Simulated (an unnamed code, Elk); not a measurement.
# Polarisability and absorbance of two-dimensional MgBr2 (model structure), part 2 of 2

Wanted: the polarisability per area and the absorbance of a MgBr2 (model structure) sheet. The cell was made here by substitution or stacking, whether or not such a phase is known. The cell is first relaxed with the unnamed code.

Elk 11.2.3 (patched build); DFT, PBE, all-electron APW+lo, Dirac cores, scalar-relativistic bands, independent-particle optical response without local fields.

So far: Set-up; Relaxation.

## (3) Ground state

First the ground state: is it a metal or has it a gap?

This step: DFT, PBE, all-electron APW+lo, Dirac cores, scalar-relativistic bands, ground state (Elk 11.2.3 (patched build)).

The cell differs from the one that the last finished run ended in (c 29.846 → 19.009 Å).

Input file elk.in:

```
tasks
  0
  120

xctype
  20

nempty
  30

lorbcnd
  .true.

rgkmax
  7.0

swidth
  0.0018375

maxscl
  100

epsengy
  1e-05

sppath
  './'

avec
  7.340049159728 0.000000005468 0.000000000000
  3.670024575129 6.356669040085 0.000000000000
  0.000000000000 0.000000000000 35.921383457846

atoms
  2
  'Br.in'
  2
  0.666666666667 0.666666666667 0.420724044800   0.000 0.000 0.000
  0.333333333333 0.333333333333 0.579275955200   0.000 0.000 0.000
  'Mg.in'
  1
  1.000000000000 1.000000000000 0.500000000000   0.000 0.000 0.000

ngridk
  17 17 1
```

On the command line:

```
OMP_NUM_THREADS=4 elk
```

Numbers of over 12 decimals in the logs are rounded to 6 here.

The log of the run:

```text
┌─────────────────────────┐
│ Elk code version 11.2.3 │
└─────────────────────────┘

All units are atomic (Hartree, Bohr, etc.)

┌─────────────────────────────────────────────────┐
│ Ground-state run starting from atomic densities │
└─────────────────────────────────────────────────┘

Lattice vectors :
   7.340049160      0.5468000000E-08   0.000000000
   3.670024575       6.356669040       0.000000000
   0.000000000       0.000000000       35.92138346

Reciprocal lattice vectors :
  0.8560140638     -0.4942199493       0.000000000
 -0.7363423943E-09  0.9884398999       0.000000000
   0.000000000       0.000000000      0.1749149031

Unit cell volume      :    1676.029365
Brillouin zone volume :   0.1479987276

Muffin-tin inner radius fraction :   0.1000000000E-01

Nuclei treated as point charges

Species : 1 (Br)
 parameters loaded from : Br.in
 name : bromine
 nuclear charge    :   -35.00000000
 electronic charge :    35.00000000
 atomic mass :    145656.0816
 muffin-tin radius :    2.400000000
 number of radial points in muffin-tin :    993
 inner part over the whole radius :   0.9934012010E-02
 number on inner part of muffin-tin    :    703
 approximate nuclear radius :   0.7858070945E-04
 number of mesh points to nuclear radius :    344
 atomic positions (lattice), magnetic fields (Cartesian) :
  1 :  -0.33333333 -0.33333333 -0.07927596    0.00000000  0.00000000  0.00000000
  2 :   0.33333333  0.33333333  0.07927596    0.00000000  0.00000000  0.00000000

Species : 2 (Mg)
 parameters loaded from : Mg.in
 name : magnesium
 nuclear charge    :   -12.00000000
 electronic charge :    12.00000000
 atomic mass :    44305.30466
 muffin-tin radius :    2.200000000
 number of radial points in muffin-tin :    793
 inner part over the whole radius :   0.9941530515E-02
 number on inner part of muffin-tin    :    552
 approximate nuclear radius :   0.5710277704E-04
 number of mesh points to nuclear radius :    241
 atomic positions (lattice), magnetic fields (Cartesian) :
  1 :   0.00000000  0.00000000  0.00000000    0.00000000  0.00000000  0.00000000

Total number of atoms per unit cell :    3
Total muffin-tin volume :    160.4139097
 ratio of muffin-tin to unit cell volume :   0.9571067969E-01

Spin treatment :
 spin-unpolarised

Number of Bravais lattice symmetries :   24
Number of crystal symmetries         :   12
Crystal has inversion symmetry
Real symmetric eigensolver will be used

k-point grid :     17    17     1
k-point offset :    0.000000000       0.000000000       0.000000000
k-point set is reduced with full crystal symmetry group
Total number of k-points :       33

Muffin-tin radius times maximum |G+k| :    7.000000000
 using average radius
Maximum |G+k| for APW functions       :    3.000000000
Maximum (1/2)|G+k|²                   :    4.500000000
Maximum |G| for potential and density :    12.00000000
Constant for pseudocharge density :    7
 order of it for each species :   14  14
 order of it for pair densities of each species (exact exchange by exxq0 0: 14) :   10   8
Radial integration step length :    1

G-vector grid sizes :     30    30   140
Number of G-vectors :    48743

Maximum angular momentum used for
 APW functions            :    8
 outer part of muffin-tin :    6
 inner part of muffin-tin :    2

Total nuclear charge    :   -82.00000000
Total core charge       :    38.00000000
Total valence charge    :    44.00000000
Total excess charge     :    0.000000000
Total electronic charge :    82.00000000

Effective Wigner radius, rₛ :    1.696132284

Number of empty states         :     90
Total number of valence states :    113
Total number of core states    :     38

Conduction state local-orbitals added automatically
Third-order local-orbitals added for an l without core states : F
Total number of local-orbitals :    185

Exchange-correlation functional :     20     0     0
 Perdew-Burke-Ernzerhof, Phys. Rev. Lett. 77, 3865 (1996)
 gradient requirement :    1
 generalised gradient approximation (GGA)

Smearing type :    3
 Fermi-Dirac
Smearing width :   0.1837500000E-02
Effective electronic temperature (K) :    580.2366081

Mixing type :    3
 Broyden mixing, J. Phys. A: Math. Gen. 17, L317 (1984)

Kohn-Sham potential initialised from atomic data

┌──────────────────────────────┐
│ Self-consistent loop started │
└──────────────────────────────┘

┌─────────────────┐
│ Loop number : 1 │
└─────────────────┘

Energies :
 Fermi                       :    -0.187445
 sum of occupied eigenvalues :     -3157.8491098300
 electron kinetic            :      5547.0916219586
 core electron kinetic       :      5007.1183681728
 Coulomb                     :     -10759.977491755
 Coulomb potential           :     -8438.2955242381
 nuclear-nuclear             :      858.80467461093
 electron-nuclear            :     -14802.384393940
 Hartree                     :      3183.6022275741
 Madelung                    :     -6540.8297296360
 xc potential                :     -266.64520755059
 exchange                    :     -197.26805864593
 correlation                 :     -3.880425
 electron entropic           :    -0.42393129427995E-11
 total energy                :     -5414.0343539362

Density of states at Fermi energy :   0.5463418460E-07
 (states/Hartree/unit cell)

Estimated indirect band gap :   0.1807593292
 from k-point 1 to k-point 1
Estimated direct band gap   :   0.1807593292
 at k-point 1

Charges :
 core                        :    38.00000000
 valence                     :    44.00000000
 interstitial                :    4.503518193
 muffin-tins (core leakage)
  species : 1 (Br)
   atom 1                    :    33.56056613     (  0.2278865561E-04)
   atom 2                    :    33.56056613     (  0.2278865561E-04)
  species : 2 (Mg)
   atom 1                    :    10.37534955     ( -0.9828258607E-07)
 total in muffin-tins        :    77.49648181
 total calculated charge     :    81.99973184
 total charge                :    82.00000000
 error                       :   0.2681636953E-03

┌─────────────────┐
│ Loop number : 2 │
└─────────────────┘

Energies :
 Fermi                       :    -0.187005
 sum of occupied eigenvalues :     -3157.8029249365
 electron kinetic            :      5545.3620365568
 core electron kinetic       :      5006.0785755948
 Coulomb                     :     -10759.954245135
 Coulomb potential           :     -8438.2887449599
 nuclear-nuclear             :      858.80467461093
 electron-nuclear            :     -14802.344328037
 Hartree                     :      3183.5854082911
 Madelung                    :     -6540.8098726546
 xc potential                :     -264.87621653352
 exchange                    :     -197.26681693568
 correlation                 :     -3.880428
 electron entropic           :    -0.42397735421711E-11
 total energy                :     -5415.7394539274

Density of states at Fermi energy :   0.5463789771E-07
 (states/Hartree/unit cell)

Estimated indirect band gap :   0.1806750766
 from k-point 1 to k-point 1
Estimated direct band gap   :   0.1806750766
 at k-point 1

Charges :
 core                        :    38.00000000
 valence                     :    44.00000000
 interstitial                :    4.504233848
 muffin-tins (core leakage)
  species : 1 (Br)
   atom 1                    :    33.55995412     (  0.2279373496E-04)
   atom 2                    :    33.55995412     (  0.2279373496E-04)
  species : 2 (Mg)
   atom 1                    :    10.37585791     ( -0.9828258873E-07)
 total in muffin-tins        :    77.49576615
 total calculated charge     :    81.99973176
 total charge                :    82.00000000
 error                       :   0.2682371812E-03

RMS change in Kohn-Sham potential (target) :   0.4909643940     (  0.1000000000E-05)
Absolute change in total energy (target)   :    1.705099991     (  0.1000000000E-04)

[... 12 loops left out ...]

┌──────────────────┐
│ Loop number : 15 │
└──────────────────┘

Energies :
 Fermi                       :    -0.137331
 sum of occupied eigenvalues :     -3153.4035127752
 electron kinetic            :      5546.0451035554
 core electron kinetic       :      5006.5629495602
 Coulomb                     :     -10758.743940337
 Coulomb potential           :     -8437.8811886276
 nuclear-nuclear             :      858.80467461093
 electron-nuclear            :     -14800.294361936
 Hartree                     :      3182.7457469883
 Madelung                    :     -6539.8033460228
 xc potential                :     -261.56742770294
 exchange                    :     -197.21147311242
 correlation                 :     -3.880609
 electron entropic           :    -0.42558150916840E-11
 total energy                :     -5413.7909193270

Density of states at Fermi energy :   0.5463524591E-07
 (states/Hartree/unit cell)

Estimated indirect band gap :   0.1752612027
 from k-point 1 to k-point 1
Estimated direct band gap   :   0.1752612027
 at k-point 1

Charges :
 core                        :    38.00000000
 valence                     :    44.00000000
 interstitial                :    4.520610715
 muffin-tins (core leakage)
  species : 1 (Br)
   atom 1                    :    33.53474532     (  0.2298739947E-04)
   atom 2                    :    33.53474532     (  0.2298739947E-04)
  species : 2 (Mg)
   atom 1                    :    10.40989865     ( -0.9828258563E-07)
 total in muffin-tins        :    77.47938928
 total calculated charge     :    81.99972695
 total charge                :    82.00000000
 error                       :   0.2730479964E-03

RMS change in Kohn-Sham potential (target) :   0.2094521398E-07 (  0.1000000000E-05)
Absolute change in total energy (target)   :   0.6808540093E-05 (  0.1000000000E-04)

Convergence targets achieved

┌──────────────────┐
│ Loop number : 16 │
└──────────────────┘

Energies :
 Fermi                       :    -0.137331
 sum of occupied eigenvalues :     -3153.4035127877
 electron kinetic            :      5546.0451034101
 core electron kinetic       :      5006.5629494939
 Coulomb                     :     -10758.743940088
 Coulomb potential           :     -8437.8811884053
 nuclear-nuclear             :      858.80467461093
 electron-nuclear            :     -14800.294361645
 Hartree                     :      3182.7457469463
 Madelung                    :     -6539.8033458853
 xc potential                :     -261.56742779258
 exchange                    :     -197.21147310281
 correlation                 :     -3.880609
 electron entropic           :    -0.42558147083889E-11
 total energy                :     -5413.7909192145

Density of states at Fermi energy :   0.5463524589E-07
 (states/Hartree/unit cell)

Estimated indirect band gap :   0.1752612007
 from k-point 1 to k-point 1
Estimated direct band gap   :   0.1752612007
 at k-point 1

Charges :
 core                        :    38.00000000
 valence                     :    44.00000000
 interstitial                :    4.520610693
 muffin-tins (core leakage)
  species : 1 (Br)
   atom 1                    :    33.53474533     (  0.2298740020E-04)
   atom 2                    :    33.53474533     (  0.2298740020E-04)
  species : 2 (Mg)
   atom 1                    :    10.40989865     ( -0.9828258740E-07)
 total in muffin-tins        :    77.47938931
 total calculated charge     :    81.99972695
 total charge                :    82.00000000
 error                       :   0.2730479928E-03

┌──────────────────────────────┐
│ Self-consistent loop stopped │
└──────────────────────────────┘

Warning : the occupied levels lie far from the species files' linearisation energy :   0.3736229730

Wrote STATE.OUT
```

Numbers from this step:

```
total energy           : -5414 Ha
Fermi energy           : -3.737 eV
DOS at the Fermi level : 2.01e-9 states/eV/cell
gap on the k-mesh      : 4.769 eV
direct gap on the mesh : 4.769 eV
```

There is a gap, 4.77 eV on this mesh (points off the mesh can give less), so no carriers' term is needed.

## (4) Independent particles

The spectrum is a sum over vertical transitions between filled and empty bands at the fixed density, so many empty bands are needed.

This step: DFT, PBE, all-electron APW+lo, Dirac cores, scalar-relativistic bands, independent-particle optical response without local fields (Elk 11.2.3 (patched build)).

Edit elk.in of step 3 so:

```diff
@@ -1,4 +1,7 @@
 tasks
-  0
-  120
+  121
+
+optcomp
+  1 1
+  3 3
 
@@ -17,9 +20,7 @@
 swidth
-  0.0018375
+  0.0036749
 
-maxscl
-  100
-
-epsengy
-  1e-05
+wplot
+  400 100 0
+  0.0 0.55124
```

On the command line:

```
OMP_NUM_THREADS=4 elk
```

The log of the run:

```text
┌─────────────────────────────────┐
│ Elk code version 11.2.3 started │
└─────────────────────────────────┘

Info(readinput): the functional depends on the density's gradient
 muffin-tin radial points multiplied by    2.00000
 (not where nrmtscf is given)

┌────────────────────┐
│ Current task : 121 │
└────────────────────┘

Info(findsymcrys): atomic basis shift (lattice) :
   0.000000000       0.000000000      0.5000000000
See GEOMETRY.OUT for new atomic positions

Info(dielectric):
 dielectric tensor written to EPSILON_ij.OUT
 optical conductivity written to SIGMA_ij.OUT
 for components
  i = 1, j = 1
  i = 3, j = 3

┌──────────────────┐
│ Elk code stopped │
└──────────────────┘
```

Read-outs, printed or worked out from the files:

- static polarisability along x: 1.413 Å
- strongest absorbance peak: 9.784 eV
- peak absorbance: 18.00 %

The absorbance of the free sheet, E ∥ x has structure finer than the step of the table below, so its rows give means over 0.5 eV, whole bins alone (the curve runs from 0 to 15.0 eV). Peaks (eV: height): 7.20: 16.8, 9.19: 16.0, 9.79: 18.0.

Values under the direct gap are tails of Lorentzian lines. Absorbance of the free sheet, E ∥ x against photon energy; means over each step:

photon energy (eV), absorbance of the free sheet, E ∥ x (%) and a bar:
```
      0.5        0.0 
      1.0        0.0 
      1.5        0.0 
      2.0        0.0 
      2.5        0.0 
      3.0        0.0 
      3.5        0.1 
      4.0        0.1 
      4.5        0.4 #
      5.0        2.1 ####
      5.5        2.7 #####
      6.0        3.5 #######
      6.5        9.3 #################
      7.0       14.7 ############################
      7.5       13.1 #########################
      8.0       12.1 #######################
      8.5       13.4 #########################
      9.0       14.6 ###########################
      9.5       14.8 ############################
     10.0       16.0 ##############################
     10.5       10.1 ###################
     11.0        7.4 ##############
     11.5        7.6 ##############
     12.0        6.4 ############
     12.5        6.1 ###########
     13.0        6.2 ############
     13.5        4.4 ########
     14.0        3.4 ######
     14.5        3.1 ######
```

The Im polarisability per area, E ∥ x has structure finer than the step of the table below, so its rows give means over 0.5 eV, whole bins alone (the curve runs from 0 to 15.0 eV). Peaks (eV: height): 7.20: 4.46, 9.15: 3.29, 9.79: 3.57.

Values under the direct gap are tails of Lorentzian lines. The Im polarisability per area, E ∥ x by photon energy; means over each step:

```tsv
photon energy (eV)	Im polarisability per area, E ∥ x (Å)
0.5	0.00226
1.0	0.00467
1.5	0.00739
2.0	0.0107
2.5	0.0149
3.0	0.0208
3.5	0.0302
4.0	0.0492
4.5	0.149
5.0	0.677
5.5	0.782
6.0	0.947
6.5	2.50
7.0	3.91
7.5	3.20
8.0	2.71
8.5	2.88
9.0	3.00
9.5	2.90
10.0	3.05
10.5	1.70
11.0	1.15
11.5	1.12
12.0	0.894
12.5	0.824
13.0	0.808
13.5	0.537
14.0	0.395
14.5	0.350
```

Re polarisability per area, E ∥ x against photon energy:

photon energy (eV), Re polarisability per area, E ∥ x (Å) and a bar from the least value:
```
      0.0       1.41 #################
      0.5       1.42 #################
      1.0       1.44 #################
      1.5       1.47 #################
      2.0       1.51 #################
      2.5       1.57 ##################
      3.0       1.66 ##################
      3.5       1.79 ###################
      4.0       1.97 ####################
      4.5       2.32 #####################
      5.0       2.40 ######################
      5.5       2.66 #######################
      6.0       3.22 ##########################
      6.5       3.97 ##############################
      7.0       2.23 #####################
      7.5       0.27 ###########
      8.0       0.78 #############
      8.5       0.82 ##############
      9.0       0.25 ###########
      9.5      -0.05 #########
     10.0      -1.49 ##
     10.5      -1.80 
     11.0      -1.30 ###
     11.5      -1.03 ####
     12.0      -1.01 ####
     12.5      -0.86 #####
     13.0      -1.01 ####
     13.5      -0.97 ####
     14.0      -0.81 #####
     14.5      -0.65 ######
```

## (5) Outcome

| Quantity | Value |
| --- | --- |
| static polarisability along x | 1.41 Å |
| strongest absorbance peak | 9.78 eV |
| peak absorbance | 18.0 % |

At this level (PBE, independent particles) the MgBr2 sheet has a static in-plane polarisability of 1.41 Å and absorbs 0.0 % of green light at normal incidence. In the base run the highest peak of the absorbance is 18.0 % of normally incident light, at 9.78 eV (E ∥ x, up to 15 eV). On the mesh the gap is 4.77 eV and the least direct gap 4.77 eV. Excitons and phonon-assisted transitions are missing, and so are local fields; PBE gaps are as a rule too small, which pulls the onset down and the polarisability up. The sum runs over mesh points, so small or evenly spaced maxima can still be ripples of the mesh. In the base run the cell is 19.0 Å high, and the in-plane polarisability is (ε − 1) times that height over 4π; a run in another cell uses its own height. The mesh misses the corner K of the hexagonal zone, so gaps read from it can be too wide where band edges lie there. Besides steps told in other documents, this task had 3 steps that ran out of time; those not told in a step above aren't shown.

[Machine, clock and banner lines and Python warnings are left out of the logs.]

[Logs are printed without paths, hosts, clocks, repeated set-up lines and the standing remarks that a program may print on its own settings, such as how far it seeks lower states.]

[Hosts, paths, dates, database ids (printed as entryN), source tags and the programs' standing remarks are cut or masked in the printed files.]
